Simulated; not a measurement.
# Charge state +1 of H_i (bond centre, by Cl) in CsGeCl3 (R3m), part 2 of 2

Aim: the structure, spin and electronic states of H_i (bond centre, by Cl) in CsGeCl3 (R3m) with charge +1. The model is a cell of 40 host atoms with 1 H put in.

Plane-wave PAW DFT, PBEsol; relaxation and single points of a defect supercell at fixed charge in a uniform background.

So far. Step 2 (Geometry, PBEsol): Among the atoms that came to bonding distance: Cl18–Ge12 2.17 Å (from 2.86).

### Step 3. Levels and charges at this geometry

Level of this step: plane-wave PAW DFT, PBEsol; single point of a charged defect supercell on the structure relaxed with PBEsol.

The relaxed structure is kept and the sampling changed to a 2×2×2 shifted mesh. This run also reports how far each state near the gap is spread.

The sampling is now a 2×2×2 shifted mesh.

Contents of qp1.point/input.yaml:

```yaml
crystal:
  checkpoint: "../qp1.relax.run"
  host: checkpoint
total_charge: 1
basis:
  ecutwfc: 420
  xc_grid: 2
hamiltonian:
  xc: pbesol
kpoints:
  mp_grid: { grid: [2, 2, 2], shift: [0.5, 0.5, 0.5] }
scf:
  occupations: { method: fermi_dirac, width: 0.01 }
  max_iter: 60
output:
  forces: true
  eigenvalues: true
  charged_corrections:
    epsilon: [5.05, 5.05, 4.92]
    static_epsilon: [20.45, 20.45, 16.14]
    defect_position: [0.253061, 0.753061, 0.366043]
  eigenstates: { localisation: true }
  populations: true
  band_densities: [{ bands: [v1, v1] }, { bands: [c1, c1] }]
  write_density: true
  write_potential: true
  volumetric_format: npy
checkpoint:
  read: "../qp1.relax.run"
  write: "../qp1.point.run"
  compress: false
  write_wavefunctions: false
  write_every: 100000
```

Run with:

```bash
> dft run input.yaml --threads 4 --pin off --max-ram 6594MiB --backend cpu --events-out ev --progress --plain --runs-dir out
```

Numbers of over 12 decimals in the logs are rounded to 6 here.

Output:

```text
[...]
crystal.checkpoint: the structure is that of <dir>, a `relax` run, at its step 22: its result, under pbesol at a charge of 1 e; 41 atoms read, 0 with a starting moment; crystal.structure_sha256 for this input is
[...]
Crystal: 41 atoms, lattice volume = 1181.649 Å³
Basis set: ecut = 420 eV, 23073 PW (Γ), exchange–correlation on 144×144×144 points (8 copies of the dense FFT grid, shifted against one another)
Bands: 217, of which v1, the nominal top of the filled ones, is band 176 counted from 1 (175 counted from 0)
Symmetry: 1 space group operations
[...]
k-points: 4 of 8 (time reversal used)
[...]
Stability of the state it starts from, as read at its close in the unpolarized treatment: not read negative (Ritz values of 1 − χ₀K, real part plus size of imaginary part, from 1.1 to 1.6, by its mixing steps under no symmetry)
[...]
iter 1 solved again at ethr=5.53e-7 eV; its pass at ethr=3.10e-3 eV (dr2=1.95e-3 eV) is discarded
[...]
SCF iter   6: F=-104247.525375 eV  HF=-104247.525375 eV  |F-HF|=1.57e-8  |Δ(HF+E_count)|=   1.96e-7  Δρ=1.17e-6  dr2=2.64e-8  ethr=2.84e-11  ⟨swp⟩=21.0  Hψ=7389  notcnv=0
SCF 1 converged in 6 iterations: F = -104247.525375 eV  dr2 = 2.64e-8
[...]
SCF converged after 6 iterations
Free energy (F): -104247.525375 eV
[...]
Internal energy: -104247.525375 eV  (E = F + TS)
E sigma→0 (E₀):  -104247.525375 eV
Fermi energy:    4.990341 eV
[...]
--- Forces (eV/Å), atoms counted from 1 ---
  atom   1  Cs    -0.00031377     0.00159222    -0.00374544
  atom   2  Ge     0.00958488     0.00602578    -0.00112632
  [... 1 atom left out ...]
  atom   4  Cl    -0.01199410     0.00376523    -0.01202441
  [... 7 atoms left out ...]
  atom  12  Ge    -0.00113403    -0.01070763     0.00738801
  atom  13  Cl    -0.00005703    -0.00933064    -0.01367592
  atom  14  Cl     0.00469299    -0.01154505     0.00837874
  atom  15  Cl    -0.00370412    -0.01096322     0.00898095
  [... 1 atom left out ...]
  atom  17  Ge     0.00094975     0.00054493     0.01808720
  atom  18  Cl    -0.00013621     0.04718071    -0.04246340
  [... 12 atoms left out ...]
  atom  31  Cs     0.00021796     0.00178830    -0.00363400
  [... 3 atoms left out ...]
  atom  35  Cl     0.01217245     0.00349225    -0.01240225
  [... 5 atoms left out ...]
  atom  41  H      0.00042465    -0.02256467     0.04106802
  max |Σ_I F_I| component: 5.88e-5 eV/Å
[...]
F Makov-Payne    = n/a  (the rows are of the electrons' constant alone; dft place-levels tells what screens the charge)
[...]
--- Band table (eV) ---
[...]
[... further k-points left out ...]
--- Löwdin populations: 41 sites ---
  site symbol       q [e]
     0     Cs      8.2119
     1     Ge     13.5467
  [... 1 atom left out ...]
     3     Cl      7.3395
  [... 7 atoms left out ...]
    11     Ge     13.2397
    12     Cl      7.3505
    13     Cl      7.1959
    14     Cl      7.1956
  [... 1 atom left out ...]
    16     Ge     13.5440
    17     Cl      7.1941
  [... 12 atoms left out ...]
    30     Cs      8.2119
  [... 3 atoms left out ...]
    34     Cl      7.3394
  [... 5 atoms left out ...]
    40      H      0.9534
  spilling = 0.003810 (of n_electrons = 352.000000)
--- Band densities, each state counted as filled ---
  window                                       electrons  max residual (eV)  cut levels
  bands: [v1, v1]                               2.000000             3.4e-9           0
  bands: [c1, c1]                               2.000000             1.8e-4           0
```

Run time: 77 s. Hardware: 4 threads of Arm Neoverse V1, shared host; peak memory 4.4 GiB.

Under PBEsol at a 2×2×2 shifted mesh the largest force component on this structure is 0.05 eV/Å.

States next to the filling edge at the first k-point, on the run's own zero (eigenstates.tsv). The participation number counts the atoms that a state is spread over, of 41; bands count from 0.

| spin | band | energy (eV) | occupation | participation | largest share on | share |
| --- | --- | --- | --- | --- | --- | --- |
| both | 170 | 2.826 | 2.00 | 23.0 | Ge17 | 0.10 |
| both | 171 | 2.853 | 2.00 | 22.9 | Ge32 | 0.07 |
| both | 172 | 3.220 | 2.00 | 17.4 | Ge27 | 0.16 |
| both | 173 | 3.531 | 2.00 | 17.8 | Ge22 | 0.12 |
| both | 174 | 3.531 | 2.00 | 18.1 | Ge37 | 0.09 |
| both | 175 | 3.967 | 2.00 | 22.6 | Ge27 | 0.09 |
| both | 176 | 6.003 | 0.00 | 8.6 | Ge12 | 0.22 |
| both | 177 | 6.920 | 0.00 | 21.0 | Ge27 | 0.09 |
| both | 178 | 7.007 | 0.00 | 14.6 | Ge27 | 0.15 |
| both | 179 | 7.246 | 0.00 | 23.5 | Ge12 | 0.08 |
| both | 180 | 7.248 | 0.00 | 17.0 | Ge27 | 0.10 |

Under PBEsol at the first k-point of a 2×2×2 shifted mesh, the highest filled state is spread over 23 of 41 atoms, and the lowest empty one, 2.04 eV above it, is spread over 9 of 41 atoms.

Löwdin populations of the atoms near the centre, and their excess over far atoms of the same element, which can also hold differences between inequivalent host sites (the log counts sites from 0):

| atom | distance from the centre (Å) | electrons | excess |
| --- | --- | --- | --- |
| H41 | 1.11 | 0.953 | - |
| Cl13 | 1.60 | 7.351 | -0.005 |
| Ge12 | 1.62 | 13.240 | -0.301 |
| Cl14 | 2.75 | 7.196 | -0.160 |
| Cl15 | 2.75 | 7.196 | -0.160 |
| Cl35 | 3.16 | 7.339 | -0.016 |
| Cl4 | 3.16 | 7.340 | -0.016 |
| Cl18 | 3.70 | 7.194 | -0.161 |

Smooth density of the highest filled band in the ac plane at fractional y = 0.753, through the centre, with atoms of Ge and Cl within 0.45 Å of it.

Ten even steps from '0' (-3.84 × 1e-2 Å⁻³) to '9' (3.89 × 1e-2 Å⁻³), each cell a mean:
```
444445555554444444455666554444
444455555544444444455687655444
555555555555554444455555555544
555555666555555555555555555555
665556887655565565557766655555
786557743655686686568800655685
676556733555665675568965755686
555555655555555555556898655565
555555555555555555555666555555
444445555555444444555555555554
444455566554444444455676555444
444455555554444444455676555444
444445556555444444455665554444
444455555555444444555786554444
555555555555444444455555555444
555555555555444445555555555555
555555555555455555556655555555
555555555555555555567623555555
555555554555555555567855655555
555555555555555555556776655555
444555555555445545555555555555
444445555554444444555555555544
444445555544444444455677655544
444445555554444444455677555444
```
Columns run along a (10.6 Å), rows up along c (10.6 Å). Atoms in or near the plane, at fractional coordinates: Ge at (0.27, 0.22), Cl at (0.26, 0.52), Cl at (0.48, 0.23), Ge at (0.26, 0.74), Cl at (0.23, 0.02), Cl at (0.49, 0.75), Ge at (0.76, 0.26), Cl at (0.74, 0.48), Cl at (0.98, 0.26), Ge at (0.76, 0.76), Cl at (0.75, 0.98), Cl at (0.99, 0.75).

Smooth density of the lowest empty band in the ac plane at fractional y = 0.753, through the centre, with atoms of Ge and Cl within 0.45 Å of it.

Ten even steps from '_' (-0.10 Å⁻³) to '@' (0.14 Å⁻³), each cell a mean:
```
==========++**++============================================
==========++++++============================================
============++==============================================
============================================================
============================================================
============================================================
============================================================
============================================================
============================================================
============================================================
============================================================
============================================================
============================================================
============================================================
============================================================
==========++++==============================================
========++++++====++======++====++++========================
++++==========++++##**==++%%++**##**++========--========++==
============++++__**%%==**%%++**##**++==========++======++==
============**##**@@@@++==##**==============================
==============++##%%**======================================
============++++============================================
==========++##%%##++========================================
==============++**++========================================
```
Columns run along a (10.6 Å), rows up along c (10.6 Å). Atoms in or near the plane, at fractional coordinates: Ge at (0.27, 0.22), Cl at (0.26, 0.52), Cl at (0.48, 0.23), Ge at (0.26, 0.74), Cl at (0.23, 0.02), Cl at (0.49, 0.75), Ge at (0.76, 0.26), Cl at (0.74, 0.48), Cl at (0.98, 0.26), Ge at (0.76, 0.76), Cl at (0.75, 0.98), Cl at (0.99, 0.75).

Electrostatic potential energy in the ac plane at fractional y = 0.753, through the centre, with atoms of Ge and Cl within 0.45 Å of it. With pseudopotentials it is smooth inside the atoms' cores, unlike the true potential.

Values in eV, 13 rows by 16 columns, each cell a mean:
```
  9   9   4 -17 -13   6   9   9   9   9   4 -29 -37  -2   9   9
  8   9   8   5   5   7   8   7   7   9   7   1  -2   5   8   8
-22   4   5 -13 -22  -5  -1 -29 -26   3   3 -20 -30  -9   0 -26
-34   1   2 -26 -37 -14  -3 -35 -31   2   2 -22 -32 -11  -4 -37
  4   8   7  -3  -8   2   7   5   5   9   8   3   0   5   7   3
  9   9   7 -16 -30  -4   9   9   9   9   7  -6  -6   7   9   9
  9   9   7 -25 -41 -10   8   9   9   9  -1 -40 -40   1   9   9
  9   9   8   4   0   6   9   9   9   9   5 -13 -13   5   9   9
 -3   7   7   4   2   5   6   2   5   8   5  -8 -13   0   3  -9
-34   3   4 -14 -29 -15 -10 -40 -28   3   0 -28 -37 -14 -12 -45
 -6   7   4 -17 -33 -18  -7 -31 -20   5   5  -9 -15  -1   2 -14
  9   9   5  -8 -10   2   6   6   7   9   8   6   5   8   9   9
  9   8  -3 -42 -36   2   8   9   9   9   5 -23 -31   0   9   9
```
Columns run along a (10.6 Å; values clipped at the 3rd and 97th percentile), rows up along c (10.6 Å). Atoms in or near the plane, at fractional coordinates: Ge at (0.27, 0.22), Cl at (0.26, 0.52), Cl at (0.48, 0.23), Ge at (0.26, 0.74), Cl at (0.23, 0.02), Cl at (0.49, 0.75), Ge at (0.76, 0.26), Cl at (0.74, 0.48), Cl at (0.98, 0.26), Ge at (0.76, 0.76), Cl at (0.75, 0.98), Cl at (0.99, 0.75).

### Step 4. One more run at this charge

A result that moves with a numerical setting isn't converged in it, so settings are changed against the first run's last step.

Contents of qp1.try0/input.yaml:

```yaml
crystal:
  lattice:
    - [7.45663533, 4.30509042, 6.13496407]
    - [-7.45663533, 4.30509042, 6.13496407]
    - [0.0, -8.61018083, 6.13496407]
  atoms:
    - { symbol: Cs, position: [0.50212704, 0.49254291, 0.50626727] }
    - { symbol: Ge, position: [0.25703373, 0.25547985, 0.25668427] }
[... 1 atom line left out ...]
    - { symbol: Cl, position: [0.25041976, 0.47583192, 0.25594549] }
[... 7 atom lines left out ...]
    - { symbol: Ge, position: [0.27218138, 0.77184846, 0.21506815] }
    - { symbol: Cl, position: [0.26014373, 0.76004196, 0.51659495] }
    - { symbol: Cl, position: [0.24550763, 0.9755515, 0.22991129] }
    - { symbol: Cl, position: [0.47582411, 0.74501293, 0.23015575] }
[... 1 atom line left out ...]
    - { symbol: Ge, position: [0.25885866, 0.75865614, 0.73827355] }
    - { symbol: Cl, position: [0.23435918, 0.7338855, 1.01705305] }
[... 2 atom lines left out ...]
    - { symbol: Cs, position: [0.99435221, 0.49400131, 0.50313772] }
[... 9 atom lines left out ...]
    - { symbol: Cs, position: [0.99276391, 1.00184764, 0.50627128] }
[... 3 atom lines left out ...]
    - { symbol: Cl, position: [0.97606825, 0.75032363, 0.25586401] }
[... 5 atom lines left out ...]
    - { symbol: H, position: [0.19276271, 0.6927758, 0.30543542] }
  host:
    repeats: [2, 2, 2]
    atoms:
      - { symbol: Cs, position: [0.99539204, 0.99539204, 0.99539204] }
      - { symbol: Ge, position: [0.50771041, 0.50771041, 0.50771041] }
      - { symbol: Cl, position: [0.4930849, 0.4930849, 0.96672776] }
      - { symbol: Cl, position: [0.4930849, 0.96672776, 0.4930849] }
      - { symbol: Cl, position: [0.96672776, 0.4930849, 0.4930849] }
  symmetry: { detect: false }
total_charge: 1
basis:
  ecutwfc: 420
  xc_grid: 2
hamiltonian:
  xc: pbesol
kpoints:
  mp_grid: { grid: [1, 1, 1], shift: [0.0, 0.0, 0.0] }
scf:
  occupations: { method: fixed }
  max_iter: 60
output:
  forces: true
  eigenvalues: true
  charged_corrections:
    epsilon: [5.05, 5.05, 4.92]
    static_epsilon: [20.45, 20.45, 16.14]
    defect_position: [0.253061, 0.753061, 0.366043]
```

Output:

```text
[...]
Crystal: 41 atoms, lattice volume = 1181.649 Å³
Basis set: ecut = 420 eV, 23073 PW (Γ), exchange–correlation on 144×144×144 points (8 copies of the dense FFT grid, shifted against one another)
Bands: 217, of which v1, the nominal top of the filled ones, is band 176 counted from 1 (175 counted from 0)
Symmetry: 1 space group operations
k-points: 1
[...]
SCF iter   1: F=—  HF=-104242.817598 eV  |F-HF|=—  |Δ(HF+E_count)|=         —  Δρ=5.83e-3  dr2=3.76e-1  ethr=1.77e-3  ⟨swp⟩=5.0  Hψ=734  notcnv=0  defer=38
[...]
SCF iter   3: F=—  HF=-104242.699322 eV  |F-HF|=—  |Δ(HF+E_count)|=   2.02e-2  Δρ=7.94e-4  dr2=8.92e-3  ethr=2.27e-5  ⟨swp⟩=3.0  Hψ=358  notcnv=0  defer=26
automatic band count: iteration 3 solves 204 bands in place of 217: the levels show a gap, and the empty bands left out lie too high to hold charge; the band table lists the bands solved (type scf.n_extra_bands for more)
SCF iter   4: F=—  HF=-104242.695973 eV  |F-HF|=—  |Δ(HF+E_count)|=   3.35e-3  Δρ=2.63e-4  dr2=1.70e-3  ethr=2.53e-6  ⟨swp⟩=3.0  Hψ=354  notcnv=0  defer=26
[...]
SCF iter   9: F=-104242.696688 eV  HF=-104242.696688 eV  |F-HF|=2.08e-8  |Δ(HF+E_count)|=   1.18e-7  Δρ=9.20e-7  dr2=1.46e-8  ethr=2.84e-11  ⟨swp⟩=20.0  Hψ=1378  notcnv=0
SCF 1 converged in 9 iterations: F = -104242.696688 eV  dr2 = 1.46e-8
[...]
SCF converged after 9 iterations
Free energy (F): -104242.696688 eV
[...]
Internal energy: -104242.696688 eV  (E = F + TS)
E sigma→0 (E₀):  -104242.696688 eV
Fermi energy:    4.862709 eV
[...]
--- Forces (eV/Å), atoms counted from 1 ---
  atom   1  Cs    -0.00444690     0.00413267    -0.01690669
  atom   2  Ge     0.22694583    -0.19806071     0.43445869
  [... 1 atom left out ...]
  atom   4  Cl     0.33471746    -0.04912259    -0.15262254
  [... 7 atoms left out ...]
  atom  12  Ge    -0.00182334     0.03241461     0.04119004
  atom  13  Cl     0.00004958    -0.12373986     0.36513582
  atom  14  Cl     0.24020668    -0.03022377    -0.19042906
  atom  15  Cl    -0.23882632    -0.03011454    -0.19017156
  [... 1 atom left out ...]
  atom  17  Ge     0.00065805     0.43785865     0.29311078
  atom  18  Cl     0.00043173    -0.18020163     0.14584636
  [... 12 atoms left out ...]
  atom  31  Cs     0.00436278     0.00428756    -0.01692942
  [... 3 atoms left out ...]
  atom  35  Cl    -0.33583006    -0.04907826    -0.15336002
  [... 5 atoms left out ...]
  atom  41  H      0.00143659     0.21698008     0.07082884
  max |Σ_I F_I| component: 4.46e-5 eV/Å
[...]
--- Band table (eV) ---
[...]
```

It took 8.7 s on 4 threads; peak memory 1.1 GiB; 33 s of CPU time.

The change under test: crystal.symmetry = {"detect": false} and kpoints.mp_grid.shift = [0.0, 0.0, 0.0] (was [0.25, 0.25, 0.25]). Keys that steer the run, such as step limits, occupations and the start, can differ too, as the input shows.

The energy moves by 4.824 eV against the sound run on this structure.

### Step 5. Summary of results

```
charge                                                                 : +1
total moment                                                           : none, the run has no spin polarisation
energy gained in the first finished relaxation of this state as set up : 4.95 eV, from the start as set up
largest displacement from the places given at the start                : 1.11 Å
neighbours of H41                                                      : Ge 1.52, Cl 2.43, Cl 2.43, Cl 2.46, Cl 3.11, Cl 3.14, Cl 3.14 Å
highest filled state at the first k-point                              : spread over 23 of 41 atoms
lowest empty state at the first k-point                                : 2.04 eV above it, spread over 9 of 41 atoms
```

At charge +1 the cell relaxes by 4.95 eV from its start (a figure that depends in part on that start) in its first finished relaxation; after the last one (PBEsol) atoms stand up to 1.11 Å from the places given at the start; at the first k-point the highest filled state is spread over 23 of 41 atoms and the lowest empty one lies 2.04 eV above it. The energy fell by 4.947 eV from the randomly displaced start; against the sites as typed, H41 ends farthest off, by 1.11 Å, once the mean shift is taken out. H41 ends 1.11 Å from where it was put, so the defect's name tells the start alone. What this leaves open: PBEsol makes the gap too small and tends to spread out bound carriers; spin–orbit coupling, which can matter with heavy atoms, is left out.

[Logs are printed without paths, hosts, clocks, repeated set-up lines and the standing remarks that a program may print on its own settings, such as how far it seeks lower states.]

[Hosts, paths, dates, database ids (printed as entryN), source tags and the programs' standing remarks are cut or masked in the printed files.]

[A defect's name tells the site on which it was built; relaxed atoms can leave that site.]

[For some hosts the program warned that the k-mesh of the response run may be too coarse for force constants and the static dielectric constant; such warnings are not shown here.]
